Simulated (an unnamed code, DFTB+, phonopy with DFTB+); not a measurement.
## CSO (R3m): a ladder of cost for phonons

Aim: how near do cheap force models come to DFT for the phonons of CSO (R3m)?

Main program and level: unnamed code; DFT LDA, scalar-relativistic, plane waves, PAW (first level).

**1. Set-up**

Symmetry: R3m, No. 160, trigonal system. The conventional cell has a = 6.588 Å, b = 6.588 Å, c = 6.071 Å, α = 90.00°, β = 90.00°, γ = 120.00°. Nearest to C lie 1 O at 1.18 Å and 1 S at 1.56 Å. S has 1 C at 1.56 Å nearest. Nearest to O lie 1 C at 1.18 Å. Farther neighbours and most contacts between anions are not listed.

**2. A probe with smearing**

A cheap run with smearing and empty bands tells whether the crystal has a gap, which sets the smearing width and the k meshes later on.

Input file input.yaml:

```yaml
crystal:
  lattice:
    - [3.29398903, 1.90178545, 2.02351958]
    - [-3.29398903, 1.90178545, 2.02351958]
    - [0.0, -3.8035709, 2.02351958]
  atoms:
    - { symbol: C, position: [0.797703, 0.797703, 0.797703] }
    - { symbol: S, position: [0.541004, 0.541004, 0.541004] }
    - { symbol: O, position: [0.991493, 0.991493, 0.991493] }
kpoints:
  mp_grid: { grid: [6, 6, 6] }
hamiltonian:
  xc: lda
scf:
  occupations: { method: gaussian, width: 0.1 }
output:
  forces: true
  stress: true
  eigenvalues: true
```

On the command line:

```console
$ dft run input.yaml --threads 2 --pin off --max-ram 5120MiB --backend cpu --events-out ev --progress --plain --runs-dir out
```

Numbers of over 12 decimals in the logs are rounded to 6 here.

Output:

```text
Engine: dft, x86_64-unknown-linux-gnu
Pseudopotentials: kind: paw
Pseudopotential: C, paw, valence charge 4, recommended cutoff 420 eV (normal), C.paw
Pseudopotential: S, paw, valence charge 6, recommended cutoff 420 eV (normal), S.paw
Pseudopotential: O, paw, valence charge 6, recommended cutoff 420 eV (normal), O.paw
Functional definition: SPW92
  exchange = slater_x
  correlation = pw_c
Crystal: 3 atoms, lattice volume = 76.058 Å³
Basis set: ecut = 420 eV, 1453 PW (Γ)
Bands: 12, of which v1, the nominal top of the filled ones, is band 8 counted from 1 (7 counted from 0)
Symmetry: 6 space group operations
Space group: R3m (ITA 160), of the structure as read, at distance tolerance 4.2e-5 Å
k-points: 32 of 216 (time reversal used)
Non-local potential: C, projectors of the file, l = 0: 2, l = 1: 2, l = 2: 1
Non-local potential: S, projectors of the file, l = 0: 2, l = 1: 2, l = 2: 2
[...]
E_core_change = 0.312952  (= ΣΔE_core)
  E_smearing   = -0.000000  (= −TS)
  E_closure    = -0.000000  (closes the sum)
  Σ components = -1666.182837   (vs F -1666.182837, Δ=0.00e0)
--- Forces (eV/Å), atoms counted from 1 ---
  atom   1  C      0.00000000     0.00000000     1.30572157
  atom   2  S      0.00000000     0.00000000     0.13057870
  atom   3  O      0.00000000     0.00000000    -1.43612481
  max |Σ_I F_I| component: 1.75e-4 eV/Å
--- Stress (GPa, compression-positive) ---
       -0.890636       0.000000       0.000000
        0.000000      -0.890636      -0.000000
       -0.000000       0.000000      -5.155184
  P = ⅓ Tr σ = -2.3122 GPa (-23.122 kbar)
--- Band table (eV; the first three rows and the last of 32) ---
  k-point 0: bands = [... 4 lower, -6.1203, -5.9893, -2.1123, -2.1123, 2.8899, 2.8899, 3.3243, 6.5295]
  k-point 1: bands = [... 4 lower, -6.1241, -6.0640, -2.1959, -2.0781, 2.9223, 2.9582, 3.8193, 6.5022]
  k-point 2: bands = [... 4 lower, -6.1739, -6.1310, -2.3515, -2.0083, 2.9868, 3.2602, 4.8457, 6.4522]
  k-point 31: bands = [... 4 lower, -6.4624, -6.4624, -2.4789, -2.4789, 3.6509, 3.6509, 5.4816, 7.3002]
[key lines of the parts left out:]
SCF converged after 7 iterations
Free energy (F): -1666.182837 eV
Fermi energy:    0.420204 eV
```

It took 1.6 s on 2 threads of Intel Xeon Platinum 8488C (Sapphire Rapids), shared host; peak memory 0.39 GiB; 2.2 s of CPU time.

Worked out from the results:

* pressure: -2.312 GPa
* gap on the k-mesh: 4.787 eV
* volume per atom: 25.35 Å³

A gap of 4.8 eV opens on this mesh, so the crystal is taken as an insulator; the start stands at -2.3 GPa.

**3. Rough relaxation**

The start is far from rest, so a first relaxation with loose thresholds takes it most of the way.

input.yaml: that of step 2 with these lines changed.

```diff
@@ -19 +19,6 @@
   eigenvalues: true
+relax:
+  adjacent_minimum: "off"
+  f_tol: 0.05
+  max_steps: 80
+  cell: { stress_tol: 0.5 }
```

Output:

```text
[...]
Crystal: 3 atoms, lattice volume = 76.058 Å³
Basis set: ecut = 420 eV, 1453 PW (Γ)
Bands: 12, of which v1, the nominal top of the filled ones, is band 8 counted from 1 (7 counted from 0)
Symmetry: 6 space group operations
[...]
k-points: 32 of 216 (time reversal used)
[...]
SCF iter   1: F=—  HF=-1666.191677 eV  |F-HF|=—  |Δ(HF+E_count)|=         —  Δρ=6.65e-3  dr2=4.18e-2  ethr=1.77e-3  ⟨swp⟩=5.3  Hψ=2581  notcnv=0
[...]
SCF iter   7: F=-1666.182837 eV  HF=-1666.182837 eV  |F-HF|=1.03e-8  |Δ(HF+E_count)|=   1.74e-7  Δρ=1.26e-5  dr2=5.70e-8  ethr=6.25e-10  ⟨swp⟩=3.8  Hψ=1822  notcnv=0
SCF 1 converged in 7 iterations: F = -1666.182837 eV  dr2 = 5.70e-8
[...]
-0.000000       0.000000      -0.421753
  P = ⅓ Tr σ = -0.4193 GPa (-4.193 kbar)
--- Band table (eV; the first three rows and the last of 32) ---
  k-point 0: bands = [... 4 lower, -4.2598, -3.8183, -0.1535, -0.1535, 4.5400, 4.5400, 5.7130, 8.9602]
  k-point 1: bands = [... 4 lower, -4.2658, -3.9634, -0.3306, -0.0826, 4.5897, 4.7645, 6.3403, 8.9182]
  k-point 2: bands = [... 4 lower, -4.2774, -4.2167, -0.6386, 0.0639, 4.6904, 5.3170, 7.6163, 8.8781]
  k-point 31: bands = [... 4 lower, -4.9254, -4.7308, -0.9085, -0.9085, 5.9313, 5.9313, 7.3397, 9.9554]
--- Relaxed structure (7 steps of the walk, 7 accepted, 1 SCFs on fresh bases) ---
  F+E_penalty+E_count = -1666.29999437 eV   max|allowed force component| = 7.339e-3 eV/Å   (the final SCF, on the basis selected at the relaxed cell)
  cell:  # Å, volume = 56.8995 Å³
    - [2.944469, 1.699990, 1.894540]
    - [-2.944469, 1.699990, 1.894540]
    - [0, -3.399980, 1.894540]
  atoms:
    - { symbol: C, position: [0.799863, 0.799863, 0.799863] }
    - { symbol: S, position: [0.526110, 0.526110, 0.526110] }
    - { symbol: O, position: [1.004227, 1.004227, 1.004227] }
[key lines of the parts left out:]
SCF converged after 6 iterations
Free energy (F): -1666.299994 eV
Fermi energy:    2.340318 eV
```

It took 9.3 s on 2 threads; peak memory 0.41 GiB; 18 s of CPU time.

The steps of the relaxation:

```tsv
step	energy less that of the first step (eV)	largest force component (eV/Å)	pressure (GPa)	volume (Å³)
1	0.0000	1.4362	-2.31	76.06
2	-0.0557	0.2425	-0.88	70.34
3	-0.1049	0.8442	1.11	61.24
4	-0.1208	0.3443	0.29	59.32
5	-0.1347	0.0476	0.14	55.35
6	-0.1306	0.0533	-0.11	57.24
7	-0.1315	0.0145	-0.02	56.90
8*	-0.1172	0.0073	-0.42	56.90
```

Relaxation steps marked * repeat the geometry before them on a plane-wave basis chosen anew for their cell, so energy and pressure can jump there.

The run keeps the 6 symmetry operations that it works with, so distortions that break them were not tested.

```tsv
conventional cell, symmetrised	before	after	change
a (Å)	6.588	5.889	-10.6 %
b (Å)	6.588	5.889	-10.6 %
c (Å)	6.071	5.684	-6.4 %
volume (Å³/atom)	25.35	18.97	-25.2 %
```

The atoms that moved most (Å, as changes of fractional coordinates times the final cell):

```tsv
atom	dx	dy	dz	length
S2	0.000	0.000	-0.085	0.085
O3	0.000	0.000	0.072	0.072
C1	0.000	0.000	0.012	0.012
```

Final coordinates:

```xyz
3
Lattice="2.9445 1.7000 1.8945 -2.9445 1.7000 1.8945 0.0000 -3.4000 1.8945" Properties=species:S:1:pos:R:3 pbc="T T T"
C     0.0000    0.0000    4.5461
S     0.0000    0.0000    2.9902
O     0.0000    0.0000    5.7076
```

Numbers from this step:

```
pressure          : -0.4193 GPa
gap on the k-mesh : 4.400 eV
volume per atom   : 18.97 Å³
```

**4. Relaxation**

Harmonic phonons need atoms free of forces, and the cell at zero pressure is wanted, so the reference level first brings cell and atoms to rest.

Input file input.yaml:

```yaml
crystal:
  lattice:
    - [2.9444686307, 1.6999897566, 1.8945401437]
    - [-2.9444686307, 1.6999897566, 1.8945401437]
    - [0.0, -3.3999795131, 1.8945401437]
  atoms:
    - { symbol: C, position: [0.7998631235, 0.7998631235, 0.7998631235] }
    - { symbol: S, position: [0.5261100615, 0.5261100615, 0.5261100615] }
    - { symbol: O, position: [1.0042268151, 1.0042268151, 1.0042268151] }
kpoints:
  mp_grid: { grid: [6, 6, 6] }
hamiltonian:
  xc: lda
scf:
  occupations: { method: gaussian, width: 0.02 }
output:
  forces: true
  stress: true
  eigenvalues: true
  write_density: true
  write_potential: true
  elf: true
  volumetric_format: npy
relax:
  adjacent_minimum: "off"
  f_tol: 0.005
  max_steps: 80
  cell: { stress_tol: 0.05 }
```

Output:

```text
[...]
Crystal: 3 atoms, lattice volume = 56.899 Å³
Basis set: ecut = 420 eV, 1129 PW (Γ)
Bands: 12, of which v1, the nominal top of the filled ones, is band 8 counted from 1 (7 counted from 0)
Symmetry: 6 space group operations
[...]
k-points: 32 of 216 (time reversal used)
[...]
SCF iter   1: F=—  HF=-1666.315283 eV  |F-HF|=—  |Δ(HF+E_count)|=         —  Δρ=9.62e-3  dr2=6.19e-2  ethr=1.77e-3  ⟨swp⟩=6.1  Hψ=2745  notcnv=0
[...]
SCF iter   7: F=-1666.299994 eV  HF=-1666.299994 eV  |F-HF|=2.37e-8  |Δ(HF+E_count)|=   7.08e-8  Δρ=1.14e-5  dr2=4.14e-8  ethr=6.25e-10  ⟨swp⟩=7.0  Hψ=2592  notcnv=0
SCF 1 converged in 7 iterations: F = -1666.299994 eV  dr2 = 4.14e-8
[...]
relax step   1: F+E_penalty+E_count = -1666.29999435 eV  Δ(F+E_penalty+E_count) = +0.000e0 eV  max|allowed force component| = 7.191e-3 eV/Å  Δτ_max = 0.0000 Å  P = -0.419 GPa  Ω = 56.899 Å³  (7 SCF iters, dr2 threshold 1.00e-7 eV, accepted)
[...]
relax step   2: F+E_penalty+E_count = -1666.30688846 eV  Δ(F+E_penalty+E_count) = -6.894e-3 eV  max|allowed force component| = 2.720e-2 eV/Å  Δτ_max = 0.0079 Å  P = -0.091 GPa  Ω = 55.348 Å³  energy of the carried Pulay correction = +4.313e-3 eV  (6 SCF iters, dr2 threshold 3.00e-7 eV, accepted)
[...]
relax step   4: F+E_penalty+E_count = -1666.30840271 eV  Δ(F+E_penalty+E_count) = -4.314e-6 eV  max|allowed force component| = 4.403e-3 eV/Å  Δτ_max = 0.0011 Å  P = -0.000 GPa  Ω = 54.894 Å³  energy of the carried Pulay correction = +5.600e-3 eV  (5 SCF iters, dr2 threshold 1.45e-8 eV, accepted)
[...]
relax step   6: F+E_penalty+E_count = -1666.30539546 eV  Δ(F+E_penalty+E_count) = -1.720e-3 eV  max|allowed force component| = 8.304e-3 eV/Å  Δτ_max = 0.0035 Å  P = -0.015 GPa  Ω = 54.365 Å³  energy of the carried Pulay correction = +1.489e-3 eV  (6 SCF iters, accepted)
[...]
relax step   8: F+E_penalty+E_count = -1666.30375647 eV  Δ(F+E_penalty+E_count) = +1.751e-3 eV  max|allowed force component| = 2.712e-3 eV/Å  Δτ_max = 0.0000 Å  P = -0.026 GPa  Ω = 54.324 Å³  stress off target by 3.07e-2 GPa  SCF on the basis re-selected at this cell (its energy is not comparable with the rows above)  (7 SCF iters)
[...]
SCF converged after 7 iterations
Free energy (F): -1666.303756 eV
[...]
Internal energy: -1666.303756 eV  (E = F + TS)
E sigma→0 (E₀):  -1666.303756 eV
Fermi energy:    2.690704 eV
[...]
--- Forces (eV/Å), atoms counted from 1 ---
  atom   1  C      0.00000000    -0.00000000    -0.00270819
  atom   2  S      0.00000000     0.00000000     0.00133549
  atom   3  O      0.00000000     0.00000000     0.00138556
  max |Σ_I F_I| component: 1.29e-5 eV/Å
--- Stress (GPa, compression-positive) ---
       -0.030680      -0.000000       0.000000
       -0.000000      -0.030680       0.000000
        0.000000       0.000000      -0.017925
  P = ⅓ Tr σ = -0.0264 GPa (-0.264 kbar)
--- Band table (eV; the first three rows and the last of 32) ---
  k-point 0: bands = [... 4 lower, -3.8739, -3.4074, 0.2094, 0.2094, 4.8380, 4.8380, 6.1983, 9.4377]
  k-point 1: bands = [... 4 lower, -3.8799, -3.5560, 0.0160, 0.2897, 4.8855, 5.0949, 6.8473, 9.3887]
  k-point 2: bands = [... 4 lower, -3.8912, -3.8199, -0.3176, 0.4564, 4.9814, 5.7000, 8.1521, 9.3488]
  k-point 31: bands = [... 4 lower, -4.6179, -4.3979, -0.6189, -0.6189, 6.3584, 6.3584, 7.6652, 10.4812]
--- Relaxed structure (6 steps of the walk, 6 accepted, 2 SCFs on fresh bases) ---
[...]
cell:  # Å, volume = 54.3237 Å³
    - [2.887422, 1.667054, 1.880954]
    - [-2.887422, 1.667054, 1.880954]
    - [0, -3.334107, 1.880954]
  atoms:
    - { symbol: C, position: [0.799983, 0.799983, 0.799983] }
    - { symbol: S, position: [0.524387, 0.524387, 0.524387] }
    - { symbol: O, position: [1.005830, 1.005830, 1.005830] }
```

Elapsed: 8 s, on 2 threads; peak memory 0.39 GiB; 15 s of CPU time.

Step by step:

```tsv
step	energy less that of the first step (eV)	largest force component (eV/Å)	pressure (GPa)	volume (Å³)
1	0.0000	0.0072	-0.42	56.90
2	-0.0069	0.0272	-0.09	55.35
3	-0.0084	0.0152	0.00	54.89
4	-0.0084	0.0044	0.00	54.89
5*	-0.0037	0.0054	-0.13	54.89
6	-0.0054	0.0083	-0.01	54.36
7	-0.0055	0.0023	0.00	54.32
8*	-0.0038	0.0027	-0.03	54.32
```

Relaxation steps marked * repeat the geometry before them on a plane-wave basis chosen anew for their cell, so energy and pressure can jump there.

Forces are held to the 6 operations that the run works with; a distortion that breaks them can't arise in this run.

```tsv
conventional cell, symmetrised	before	after	change
a (Å)	5.889	5.775	-1.9 %
b (Å)	5.889	5.775	-1.9 %
c (Å)	5.684	5.643	-0.7 %
volume (Å³/atom)	18.97	18.11	-4.5 %
```

Final coordinates:

```cif
data_structure
_symmetry_space_group_name_H-M 'P 1'
_symmetry_Int_Tables_number 1
_cell_length_a 3.8281
_cell_length_b 3.8281
_cell_length_c 3.8281
_cell_angle_alpha 97.924
_cell_angle_beta 97.924
_cell_angle_gamma 97.924
_cell_volume 54.32
loop_
_atom_site_label
_atom_site_type_symbol
_atom_site_fract_x
_atom_site_fract_y
_atom_site_fract_z
_atom_site_occupancy
C1 C 0.79998 0.79998 0.79998 1
S2 S 0.52439 0.52439 0.52439 1
O3 O 0.00583 0.00583 0.00583 1
```

Numbers from this step:

```
pressure          : -0.02643 GPa
gap on the k-mesh : 4.295 eV
volume per atom   : 18.11 Å³
```

**5. Tight relaxation**

Linear response wants forces and stress near zero, so the relaxation is tightened. Mesh or smearing change with it, which can move the cell a little.

Input file input.yaml:

```yaml
crystal:
  lattice:
    - [2.8874215783, 1.6670536255, 1.8809544069]
    - [-2.8874215783, 1.6670536255, 1.8809544069]
    - [0.0, -3.334107251, 1.880954407]
  atoms:
    - { symbol: C, position: [0.7999827436, 0.7999827436, 0.7999827436] }
    - { symbol: S, position: [0.5243868656, 0.5243868656, 0.5243868656] }
    - { symbol: O, position: [1.0058303909, 1.0058303909, 1.0058303909] }
kpoints:
  mp_grid: { grid: [6, 6, 6] }
hamiltonian:
  xc: lda
scf:
  occupations: { method: fixed }
output:
  forces: true
  stress: true
  eigenvalues: true
relax:
  adjacent_minimum: "off"
  f_tol: 0.001
  max_steps: 60
  cell: { stress_tol: 0.01 }
```

Output:

```text
[...]
Crystal: 3 atoms, lattice volume = 54.324 Å³
Basis set: ecut = 420 eV, 1081 PW (Γ)
Bands: 12, of which v1, the nominal top of the filled ones, is band 8 counted from 1 (7 counted from 0)
Symmetry: 6 space group operations
[...]
k-points: 32 of 216 (time reversal used)
[...]
SCF iter   1: F=—  HF=-1666.318878 eV  |F-HF|=—  |Δ(HF+E_count)|=         —  Δρ=9.91e-3  dr2=6.00e-2  ethr=1.77e-3  ⟨swp⟩=5.0  Hψ=2285  notcnv=0  defer=64
[...]
SCF iter   7: F=-1666.303756 eV  HF=-1666.303756 eV  |F-HF|=1.41e-8  |Δ(HF+E_count)|=   5.79e-9  Δρ=1.05e-5  dr2=2.75e-8  ethr=6.25e-10  ⟨swp⟩=7.3  Hψ=2303  notcnv=0
SCF 1 converged in 7 iterations: F = -1666.303756 eV  dr2 = 2.75e-8
[...]
relax step   1: F+E_penalty+E_count = -1666.30375646 eV  Δ(F+E_penalty+E_count) = +0.000e0 eV  max|allowed force component| = 2.478e-3 eV/Å  Δτ_max = 0.0000 Å  P = -0.026 GPa  Ω = 54.324 Å³  (7 SCF iters, dr2 threshold 1.00e-7 eV, accepted)
[...]
relax step   2: F+E_penalty+E_count = -1666.30418284 eV  Δ(F+E_penalty+E_count) = -4.264e-4 eV  max|allowed force component| = 2.121e-3 eV/Å  Δτ_max = 0.0015 Å  P = -0.006 GPa  Ω = 54.197 Å³  energy of the carried Pulay correction = +3.592e-4 eV  (6 SCF iters, dr2 threshold 1.28e-8 eV, accepted)
[...]
relax step   5: F+E_penalty+E_count = -1666.30377110 eV  Δ(F+E_penalty+E_count) = +2.536e-5 eV  max|allowed force component| = 3.417e-3 eV/Å  Δτ_max = 0.0024 Å  P = -0.001 GPa  Ω = 54.154 Å³  energy of the carried Pulay correction = -5.354e-5 eV  (5 SCF iters, dr2 threshold 1.71e-8 eV, accepted)
[...]
relax step   8: F+E_penalty+E_count = -1666.30379108 eV  Δ(F+E_penalty+E_count) = -4.045e-5 eV  max|allowed force component| = 5.855e-4 eV/Å  Δτ_max = 0.0000 Å  P = +0.002 GPa  Ω = 54.162 Å³  stress off target by 5.63e-3 GPa  SCF on the basis re-selected at this cell (its energy is not comparable with the rows above)  (7 SCF iters)
basis re-selected at this cell: Δ(F+E_penalty+E_count) = -4.045e-5 eV, ΔP = +0.001 GPa vs the last step (what re-selecting the basis moved, of the pressure what is left beyond the Pulay correction that the steps carried, after the strain that the cell walked since its last selection, with what the two solves' SCF thresholds leave and, on support functions, any second-order correction that the steps lacked; it is no m [...]
SCF converged after 7 iterations
Free energy (F): -1666.303791 eV
[...]
Internal energy: -1666.303791 eV  (E = F + TS)
E sigma→0 (E₀):  -1666.303791 eV
Fermi energy:    0.570089 eV
[...]
--- Forces (eV/Å), atoms counted from 1 ---
  atom   1  C      0.00000000    -0.00000000    -0.00047477
  atom   2  S     -0.00000000    -0.00000000    -0.00010246
  atom   3  O      0.00000000     0.00000000     0.00058967
  max |Σ_I F_I| component: 1.24e-5 eV/Å
--- Stress (GPa, compression-positive) ---
        0.005249      -0.000000       0.000000
       -0.000000       0.005249      -0.000000
        0.000000      -0.000000      -0.005634
  P = ⅓ Tr σ = 0.0016 GPa (0.016 kbar)
--- Band table (eV; the first three rows and the last of 32) ---
  k-point 0: bands = [... 4 lower, -3.8480, -3.3824, 0.2323, 0.2323, 4.8582, 4.8582, 6.2311, 9.4714]
  k-point 1: bands = [... 4 lower, -3.8539, -3.5304, 0.0385, 0.3135, 4.9050, 5.1169, 6.8814, 9.4211]
  k-point 2: bands = [... 4 lower, -3.8651, -3.7933, -0.2960, 0.4822, 4.9992, 5.7254, 8.1872, 9.3800]
  k-point 31: bands = [... 4 lower, -4.5980, -4.3749, -0.5991, -0.5991, 6.3868, 6.3868, 7.6824, 10.5162]
--- Relaxed structure (6 steps of the walk, 6 accepted, 2 SCFs on fresh bases) ---
[...]
cell:  # Å, volume = 54.1620 Å³
    - [2.883185, 1.664608, 1.880872]
    - [-2.883185, 1.664608, 1.880872]
    - [0, -3.329216, 1.880872]
  atoms:
    - { symbol: C, position: [0.799978, 0.799978, 0.799978] }
    - { symbol: S, position: [0.524383, 0.524383, 0.524383] }
    - { symbol: O, position: [1.005839, 1.005839, 1.005839] }
```

Elapsed: 7.1 s, on 2 threads; peak memory 0.38 GiB; 13 s of CPU time.

Step by step:

```tsv
step	energy less that of the first step (eV)	largest force component (eV/Å)	pressure (GPa)	volume (Å³)
1	0.0000	0.0025	-0.03	54.32
2	-0.0004	0.0021	-0.01	54.20
3	-0.0005	0.0005	0.00	54.16
4*	0.0000	0.0003	-0.01	54.16
5	0.0000	0.0034	0.00	54.15
6	0.0000	0.0015	0.00	54.16
7	0.0000	0.0004	0.00	54.16
8*	0.0000	0.0006	0.00	54.16
```

Relaxation steps marked * repeat the geometry before them on a plane-wave basis chosen anew for their cell, so energy and pressure can jump there.

Forces are held to the 6 operations that the run works with; a distortion that breaks them can't arise in this run.

```tsv
conventional cell, symmetrised	before	after	change
a (Å)	5.775	5.766	-0.1 %
b (Å)	5.775	5.766	-0.1 %
c (Å)	5.643	5.643	-0.0 %
volume (Å³/atom)	18.11	18.05	-0.3 %
```

Final coordinates:

```xyz
3
Lattice="2.8832 1.6646 1.8809 -2.8832 1.6646 1.8809 0.0000 -3.3292 1.8809" Properties=species:S:1:pos:R:3 pbc="T T T"
C     0.0000    0.0000    4.5140
S     0.0000    0.0000    2.9589
O     0.0000    0.0000    5.6756
```

Numbers from this step:

- pressure: 0.001621 GPa
- gap on the k-mesh: 4.288 eV
- volume per atom: 18.05 Å³

The pressure is down to 0.002 GPa, small enough for phonons.

(Continued in part 2 of 4.)

[Host names and launcher messages were left out of these logs when they were recorded.]

[Logs are printed without paths, hosts, clocks, repeated set-up lines and the standing remarks that a program may print on its own settings, such as how far it seeks lower states.]

[Hosts, paths, dates, database ids (printed as entryN), source tags and the programs' standing remarks are cut or masked in the printed files.]
